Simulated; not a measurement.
# Bands by layer and vacuum level of bilayer T-CdCl2, part 2 of 3

How far below the vacuum do the levels of bilayer T-CdCl2 lie, and where along the normal do they sit?

DFT, PBEsol, plane-wave PAW, default files, scalar-relativistic (the session's first sound run).

So far, gap on the k-mesh (eV): step 2 (relaxation) 3.69.

**3. Bands by layer (continued)**

A(k,E), top over k along the path and E. Zero: valence-band maximum.

Ten even steps from '_' (0.01 eV⁻¹) to '@' (2.00 eV⁻¹), each cell a mean:
```
--====++++++++--..________________::------::::::::--==++==--
______________::==--::......::--==--::::::--------::..______
__________________::::::::::::::____________________________
______________________::::::..______________________________
____________________________________________________________
____________________________________________________________
____________________________________________________________
____________________________________________________________
____________________________________________________________
____________________________________________________________
::--------------==++##@@@@@@##******************++++====--::
############%%@@@@@@%%%%%%%%%%%%**++============++++****####
____..::==++++==**@@@@######@@@@@@@@##==----::::::::....____
::--======--**%%++::__________..====++****####******====--::
@@%%##******==..__________________..----::........::==**%%@@
======--::..____..::----------::..____::--==--------==++====
__....::--========--::::::::::::========----======--::....__
======--::..__________________________..::::------==========
____________________________________________________________
____________________________________________________________
____________________________________________________________
----------::........................::::--++##%%%%##++==----
```
Columns: k along the path (Å⁻¹) from 0 to 2.57; rows upwards: E (eV) from -5.82 to 5.37.

A(k,E), middle over k along the path and E. Zero: valence-band maximum.

Ten even steps from '_' (0.01 eV⁻¹) to '@' (3.14 eV⁻¹), each cell a mean:
```
::::::--------::__________________..::::............::--::::
______________..::....______....::::......::::::::..________
__________________..............____________________________
______________________......________________________________
____________________________________________________________
____________________________________________________________
____________________________________________________________
____________________________________________________________
____________________________________________________________
____________________________________________________________
::::::----------==++**######********++++++++++++++====--::::
****++++++++**########%%@@%%##**++----------------======++**
______::--====--++%%@@%%##%%@@@@####**----::::::::::..______
::--==----::==**++::..________::======++********++++==--::::
##**++++++**++::__________________::----..........::==++**##
--------::..____..................____::----::::::::--======
____....::--------::::::::::::::--------::::------::....____
==----::::..__________________________..::::--------------==
____________________________________________________________
____________________________________________________________
____________________________________________________________
____________________________________________________________
```
Columns: k along the path (Å⁻¹) from 0 to 2.57; rows upwards: E (eV) from -5.82 to 5.37.

Peaks of A(k,E) at the labelled points: for each region the eleven nearest the zero at most, each over 6 % of that point's highest, and the highest may be left out; weight and spread sum the levels within three half widths or 0.3 eV, so near peaks share levels. Peaks of the spectral function, the first 40 of 74 rows:

```tsv
point	weight on	E (eV)	A (1/eV)	weight near the peak	rms spread of levels (eV)
K	total	-3.48	8.035	2	0
K	total	-2.26	10.93	4	0.088
K	total	-1.8	8.584	3	0.144
K	total	-0.32	10.52	4	0.082
K	total	5.4	7.853	2	0
K	top	-3.48	2.37	0.589	0
K	top	-2.26	3.563	1.214	0.082
K	top	-1.8	2.638	0.892	0.141
K	top	-0.34	3.016	1.221	0.086
K	top	5.4	2.684	0.683	0
K	middle	-3.48	3.29	0.821	0
K	middle	-2.28	3.844	1.571	0.097
K	middle	-2.12	2.703	1.571	0.097
K	middle	-1.8	3.305	1.216	0.147
K	middle	-0.32	4.481	1.556	0.074
K	middle	5.4	2.482	0.632	0
Γ	total	-2.9	4.219	1	0
Γ	total	-2.54	4.241	1	0
Γ	total	-1.02	5.364	3	0.115
Γ	total	-0.76	11.62	5	0.13
Γ	total	-0.68	11.59	4	0.056
Γ	total	-0.34	6.336	5	0.107
Γ	total	-0.1	13.46	5	0.107
Γ	total	3.68	4.03	1	0
Γ	total	4.34	4.039	1	0
Γ	top	-2.9	1.241	0.291	0
Γ	top	-2.54	1.524	0.364	0
Γ	top	-1.02	1.672	0.761	0.121
Γ	top	-0.68	3.059	0.984	0.056
Γ	top	-0.34	1.858	1.541	0.103
Γ	top	-0.12	4.227	1.541	0.103
Γ	top	3.68	1.312	0.325	0
Γ	top	4.34	1.416	0.351	0
Γ	middle	-2.9	1.734	0.418	0
Γ	middle	-2.54	1.191	0.272	0
Γ	middle	-1.02	2.017	1.476	0.101
Γ	middle	-0.76	6.048	2.36	0.114
Γ	middle	-0.34	2.616	1.917	0.113
Γ	middle	-0.08	5.131	1.917	0.113
Γ	middle	3.68	1.402	0.349	0
```

The DOS has structure finer than the step of the table below, so its rows give means over 1 eV, whole bins alone (the curve runs from -15.6 to 8.61 eV). Peaks (eV: height): total -13.1: 20.8, -6.0: 38.7, -0.1: 13.9, 5.1: 6.37; Cl 3p -6.4: 1.87, -1.5: 8.00, -0.1: 13.0, 5.1: 1.87; Cd 4d -6.0: 37.3; Cl 3s -13.1: 20.0; Cd 5s -13.5: 0.528, -3.4: 1.69, 5.1: 3.81.

* holds the states left over by the projection beside any projected weight of its own. DOS against E, zero at the valence-band maximum; means over each step; values in states/eV/cell:

```tsv
E (eV)	total	Cl 3p	Cd 4d	Cl 3s	Cd 5s	Cd 5p*
-15	0	0	0	0	0	0
-14	0.859	0.00583	0.00217	0.725	0.125	1.7e-4
-13	7.14	0.0330	0.152	6.78	0.165	0.00190
-12	0	0	0	0	0	0
-11	0	0	0	0	0	0
-10	0	0	0	0	0	0
-9	0	0	0	0	0	0
-8	0	0	0	0	0	0
-7	0.942	0.0745	0.863	0.00228	4.9e-4	0.00167
-6	19.1	0.805	18.1	0.145	0.0285	0.0208
-5	9.8e-5	0	9.3e-5	0	0	0
-4	0.523	0.347	0.0240	0.00626	0.143	0.00243
-3	4.59	3.38	0.164	0.142	0.855	0.0581
-2	5.42	5.08	0.137	0.0187	0.0206	0.159
-1	6.57	6.27	0.159	0.0132	0.0127	0.115
0	6.89	6.43	0.419	0.00381	0.00333	0.0328
1	0	0	0	0	0	0
2	0	0	0	0	0	0
3	4.0e-4	8.0e-5	0	5.6e-5	2.6e-4	5.9e-6
4	0.315	0.0792	3.9e-4	0.0338	0.195	0.00643
5	3.63	1.06	0.00252	0.109	2.18	0.278
6	0.254	0.0175	5.1e-5	6.7e-4	0.0331	0.203
7	2.34	0.0393	3.8e-4	0.00601	0.0354	2.26
8	3.50	0.0583	6.9e-4	0.00376	0.0252	3.41
```

Sums over each group's atoms; a table of it gives point samples, which can step over narrow peaks. The DOS of the group by E, zero at the valence-band maximum; 7 of 10 lines; values in states/eV:

```tsv
E (eV)	other layers: Cl 3p	layer 2: Cd 4d	other layers: Cd 4d	layer 1: Cl 3p	layer 3: Cl 3p	other layers: Cl 3s	layer 1: Cl 3s
-15	0	0	0	0	0	0	0
-14	1.7e-4	4.1e-5	4.1e-5	1.2e-4	4.3e-5	0.0334	0.0101
-13	0.0192	0.135	0.135	0.00927	0.00991	5.19	3.14
-12	0	0	0	0	0	0	0
-11	0	0	0	0	0	0	0
-10	0	0	0	0	0	0	0
-9	0	0	0	0	0	0	0
-8	0	0	0	0	0	0	0
-7	0	2.2e-5	2.2e-5	0	0	0	0
-6	0.406	14.7	14.7	0.199	0.207	0.139	0.0689
-5	0	0	0	0	0	0	0
-4	3.8e-5	0	0	1.4e-5	2.4e-5	0	0
-3	1.56	0.0818	0.0818	0.727	0.829	0.107	0.0553
-2	2.27	0.0728	0.0728	1.10	1.17	0.00816	0.00321
-1	2.81	0.0467	0.0467	1.44	1.38	0.00610	0.00216
0	3.92	0.253	0.253	1.77	2.15	0.00152	9.3e-4
1	0	0	0	0	0	0	0
2	0	0	0	0	0	0	0
3	0	0	0	0	0	0	0
4	0.0223	1.2e-4	1.2e-4	0.0134	0.00893	0.0124	0.00549
5	0.829	0.00213	0.00213	0.414	0.415	0.0907	0.0457
6	2.5e-4	0	0	7.0e-5	1.8e-4	1.7e-4	4.8e-5
7	0.0201	2.0e-4	2.0e-4	0.0117	0.00843	0.00369	0.00172
8	0.0295	2.8e-4	2.8e-4	0.0159	0.0136	0.00156	7.4e-4
```

This run's widths, added to any smearing of the DOS itself: Gaussian 0.6 eV, Lorentzian 0.2 eV plus 0.03 an eV of depth. Intensity against binding energy, zero at the valence-band maximum; values in % of the maximum within 13 eV:

```tsv
binding energy (eV)	21.2 eV	60 eV	150 eV	1486.7 eV	5414.7 eV
-1.0	3.59	0.538	3.59	0.548	0.529
-0.5	15.3	1.88	15.0	1.93	1.75
0.0	74.8	8.75	73.6	8.80	7.76
0.5	95.1	10.9	95.8	10.5	9.18
1.0	74.6	7.67	74.9	7.47	6.57
1.5	73.8	7.35	73.3	7.37	6.60
2.0	56.9	5.97	56.2	6.16	5.76
2.5	43.6	4.99	43.6	5.42	5.95
3.0	36.3	4.75	37.4	5.71	8.28
3.5	24.9	3.91	25.6	4.81	7.39
4.0	7.92	2.51	8.10	2.76	3.44
4.5	4.12	3.31	4.26	3.38	3.57
5.0	5.88	7.49	6.05	7.53	7.64
5.5	20.8	31.8	21.1	31.8	31.9
6.0	60.8	93.9	61.3	93.9	94.0
6.5	47.0	69.8	47.3	69.8	69.8
7.0	12.3	17.7	12.5	17.7	17.7
7.5	3.68	5.13	3.92	5.17	5.28
8.0	1.86	2.49	2.15	2.55	2.69
8.5	1.17	1.51	1.52	1.58	1.75
9.0	0.822	1.04	1.26	1.13	1.34
9.5	0.617	0.777	1.19	0.890	1.16
10.0	0.485	0.627	1.25	0.778	1.14
10.5	0.393	0.550	1.49	0.763	1.28
11.0	0.327	0.539	2.00	0.863	1.65
11.5	-	0.630	3.20	1.19	2.55
12.0	-	1.01	6.68	2.22	5.17
12.5	-	2.73	21.0	6.53	15.9
13.0	-	6.43	51.9	16.3	40.3
13.5	-	4.93	40.9	13.6	34.3
14.0	-	1.77	14.5	5.00	12.7
14.5	-	0.698	5.18	1.80	4.42
15.0	-	0.389	2.57	0.909	2.15
15.5	-	0.264	1.57	0.570	1.30
```

Maxima picked by a test of local sharpness, so broad peaks and shoulders can be missing; peaks within 0.45 eV of a curve's cut are left out. Valence peaks, by row:

```tsv
photon energy (eV)	binding energy (eV)	height (% of the maximum within 13 eV)	main shell	its share (%)
21.2	6.167	65.49	Cd 4d	86.55
21.2	1.317	75.03	Cl 3p	98.98
21.2	0.3171	100	Cl 3p	98.07
60	13.12	6.755	Cl 3s	86.49
60	6.167	100	Cd 4d	99.13
60	0.3171	11.66	Cl 3p	71.45
150	13.17	55.02	Cl 3s	98.1
150	6.167	65.94	Cd 4d	84.76
150	1.317	74.73	Cl 3p	98.71
150	0.3671	100	Cl 3p	98.03
1487	13.17	17.53	Cl 3s	94.08
1487	6.167	100	Cd 4d	98.8
1487	0.3171	11.37	Cl 3p	70.37
5415	13.17	43.68	Cl 3s	96.34
5415	6.167	100	Cd 4d	98.13
5415	3.217	8.789	Cd 5s	41.99
5415	0.3171	9.974	Cl 3p	65.01
```

The planar mean, electrostatic potential oscillates, so the rows of the table below give means over windows of 1 Å about each position, cut where the curve ends. Its maxima inside the range that stand out by 2 % of the span (Å: eV): 8.5: -1.41, 9.8: -1.65, 11.9: 7.18, 13.9: -1.65, 15.3: -1.41. Its minima: 7.9: -2.91, 9.0: -2.93, 10.4: -3.05, 13.3: -3.05, 14.7: -2.93, 15.9: -2.91.

From the valence-band maximum. Planar mean, electrostatic potential against z; means over each step:

```tsv
z (Å)	planar mean, electrostatic potential (eV)
0	7.89
1	7.89
2	7.89
3	7.89
4	7.89
5	7.89
6	7.71
7	3.59
8	-2.22
9	-2.39
10	-2.28
11	1.76
12	6.59
13	-0.563
14	-2.15
15	-2.16
16	-1.88
17	5.70
18	7.82
19	7.89
20	7.89
21	7.89
22	7.89
23	7.89
```

The intensity has structure finer than the step of the table below, so its rows give means over 1 eV, whole bins alone (the curve runs from -15.6 to 1.41 eV). Peaks (eV: height): Cl K-beta -0.4: 100.0; Cl K-beta, E along x -0.4: 90.1; Cl K-beta, E along y -0.4: 90.1; Cl K-beta, E along z -0.4: 120; Cl L2,3 -13.2: 99.6.

Shapes are the site's partial DOS without matrix elements, which overweights lines from ligand s bands. The intensity by emission energy less the core level's binding energy, zero at the valence-band maximum; means over each step; values in % of the unpolarised maximum:

```tsv
emission energy less the core level's binding energy (eV)	Cl K-beta	Cl K-beta, E along x	Cl K-beta, E along y	Cl K-beta, E along z	Cl L2,3
-15	0.259	0.240	0.240	0.298	3.54
-14	0.416	0.324	0.324	0.601	27.5
-13	0.564	0.411	0.411	0.871	74.1
-12	0.456	0.421	0.421	0.528	9.96
-11	0.511	0.511	0.511	0.512	2.20
-10	0.657	0.672	0.672	0.627	0.990
-9	0.926	0.962	0.962	0.855	0.575
-8	1.57	1.68	1.68	1.37	0.398
-7	4.80	5.35	5.35	3.70	0.591
-6	8.46	8.90	8.90	7.57	1.99
-5	5.67	5.94	5.94	5.11	0.344
-4	16.2	17.9	17.9	12.7	0.473
-3	44.1	45.1	45.1	42.2	1.99
-2	69.7	74.2	74.2	60.8	0.540
-1	89.8	88.5	88.5	92.4	0.300
0	73.7	65.8	65.8	89.4	0.134
```

Sums over each group's atoms; left-over states aren't shared out by site. Site centres, by row:

```tsv
group	element	shell	occupied states	centre of occupied part (eV)	centre up to the window's top (eV)
layer 1	Cl	3s	1.958	-12.79	-12.45
layer 1	Cl	3p	5.608	-1.503	-1.141
layer 2	Cd	5s	0.6766	-5.444	1.332
layer 2	Cd	4d	9.99	-5.984	-5.982
layer 3	Cl	3s	1.958	-12.86	-12.51
layer 3	Cl	3p	5.606	-1.604	-1.239
other layers	Cl	3s	3.916	-12.82	-12.48
other layers	Cl	3p	11.21	-1.554	-1.19
other layers	Cd	5s	0.6766	-5.444	1.332
other layers	Cd	4d	9.99	-5.984	-5.982
```

Shapes are the site's partial DOS without matrix elements, which overweights lines from ligand s bands. Emission peaks, by row:

```tsv
line	energy (eV)	height (%)
Cl K-beta	-6.217	9.909
Cl K-beta	-0.3671	100
Cl K-beta, E along x	-6.267	10.65
Cl K-beta, E along x	-1.367	89.97
Cl K-beta, E along x	-0.4171	90.22
Cl K-beta, E along y	-6.267	10.65
Cl K-beta, E along y	-1.367	89.97
Cl K-beta, E along y	-0.4171	90.22
Cl K-beta, E along z	-6.117	8.648
Cl K-beta, E along z	-0.3671	120
Cl L2,3	-13.17	100
```

The spectra weight each projected shell by its atomic cross section (Dirac–Hartree–Slater) and angular factor, for unpolarised light with the analyser at 54.7° from the beam. Broadening, on top of any smearing of the DOS itself: a Gaussian of 0.6 eV and a Lorentzian of 0.2 eV plus 0.03 times the binding energy (full widths), Fermi edge at 77 K. Each atom is damped by exp[−depth/(λ cos θ)], θ = 75° from the normal, λ from the universal curve. Curves are cut 10 eV under the photon energy, above any shell that the free atom's threshold puts out of reach, or at the lower edge of the window: 11.2 eV at 21.2 eV, 15.6 eV at 60 eV, 15.6 eV at 150 eV, 15.6 eV at 1486.7 eV and 15.6 eV at 5414.7 eV. A star in tables and legends marks shells that hold the states left over by the projection (0.7 % of the filled ones), a stand-in for orbitals that the files don't project on. Dipole terms alone, which is rough above 3 keV; no background, satellites or final-state effects.

Share of each shell in the spectrum's area (%), by photon energy:

```tsv
shell	21.2 eV	60 eV	150 eV	1486.7 eV	5414.7 eV
Cl 3s	0.0	5.5	19.4	14.2	29.7
Cl 3p	78.5	13.9	62.9	12.5	8.3
Cd 5s	0.0	0.1	0.4	0.7	2.8
Cd 4d	21.4	80.5	17.3	72.5	59.0
```

Regions along c: top from 13.9 to 20.0 Å, middle from 9.8 to 13.9 Å.

States with weight above 0.08 nearest the zero at K of the zone, within the window kept, -6.1 to 5.4 eV (levels that the program groups as degenerate share a row):

```tsv
E (eV)	weight, total	weight, top	weight, middle
-5.99	2.00	0.90	0.20
-3.47	2.00	0.59	0.82
-2.34	1.00	0.23	0.55
-2.25	2.00	0.71	0.58
-2.10	1.00	0.28	0.45
-1.79	2.00	0.61	0.77
-0.44	1.00	0.36	0.27
-0.33	2.00	0.54	0.92
-0.21	1.00	0.32	0.36
5.41	2.00	0.68	0.63
```

States with weight above 0.08 nearest the zero at Γ of the zone, within the window kept, -6.1 to 5.4 eV (levels that the program groups as degenerate share a row):

```tsv
E (eV)	weight, total	weight, top	weight, middle
-2.90	1.00	0.29	0.42
-2.54	1.00	0.36	0.27
-1.02	1.00	0.34	0.33
-0.78	2.00	0.43	1.15
-0.67	2.00	0.56	0.88
-0.34	1.00	0.29	0.42
-0.13	2.00	0.69	0.62
-0.05	2.00	0.56	0.87
3.69	1.00	0.33	0.35
4.33	1.00	0.35	0.30
```

States with weight above 0.08 nearest the zero at M of the zone, within the window kept, -6.1 to 5.4 eV (levels that the program groups as degenerate share a row):

```tsv
E (eV)	weight, total	weight, top	weight, middle
-2.92	1.00	0.30	0.40
-2.67	1.00	0.33	0.34
-1.70	1.00	0.25	0.50
-1.55	1.00	0.30	0.40
-1.47	1.00	0.33	0.34
-1.17	1.00	0.27	0.46
-0.44	1.00	0.35	0.30
-0.22	1.00	0.32	0.37
-0.04	1.00	0.27	0.46
-0.02	1.00	0.30	0.40
```

The largest force component on a free atom is 0.070 eV/Å. The relaxation held a dispersion term that this run leaves out, so the two needn't agree; the term doesn't enter the levels.

Cost of the run (SCF, states at listed k-points, fields at the nuclei and DOS, PBEsol, CdCl2, 6 atoms, k-mesh 12×12×1, cutoff 420 eV): 14 s of wall time on 4 threads of Arm Neoverse V1, shared host.

(Continued in part 3 of 3.)

[Logs are printed without paths, hosts, clocks, repeated set-up lines and the standing remarks that a program may print on its own settings, such as how far it seeks lower states.]

[Hosts, paths, dates, database ids (printed as entryN), source tags and the programs' standing remarks are cut or masked in the printed files.]

[Maps of the electrostatic potential energy from the program leave out the sawtooth potential of an applied field or a dipole correction, so their vacuum need not be flat; work functions include it.]
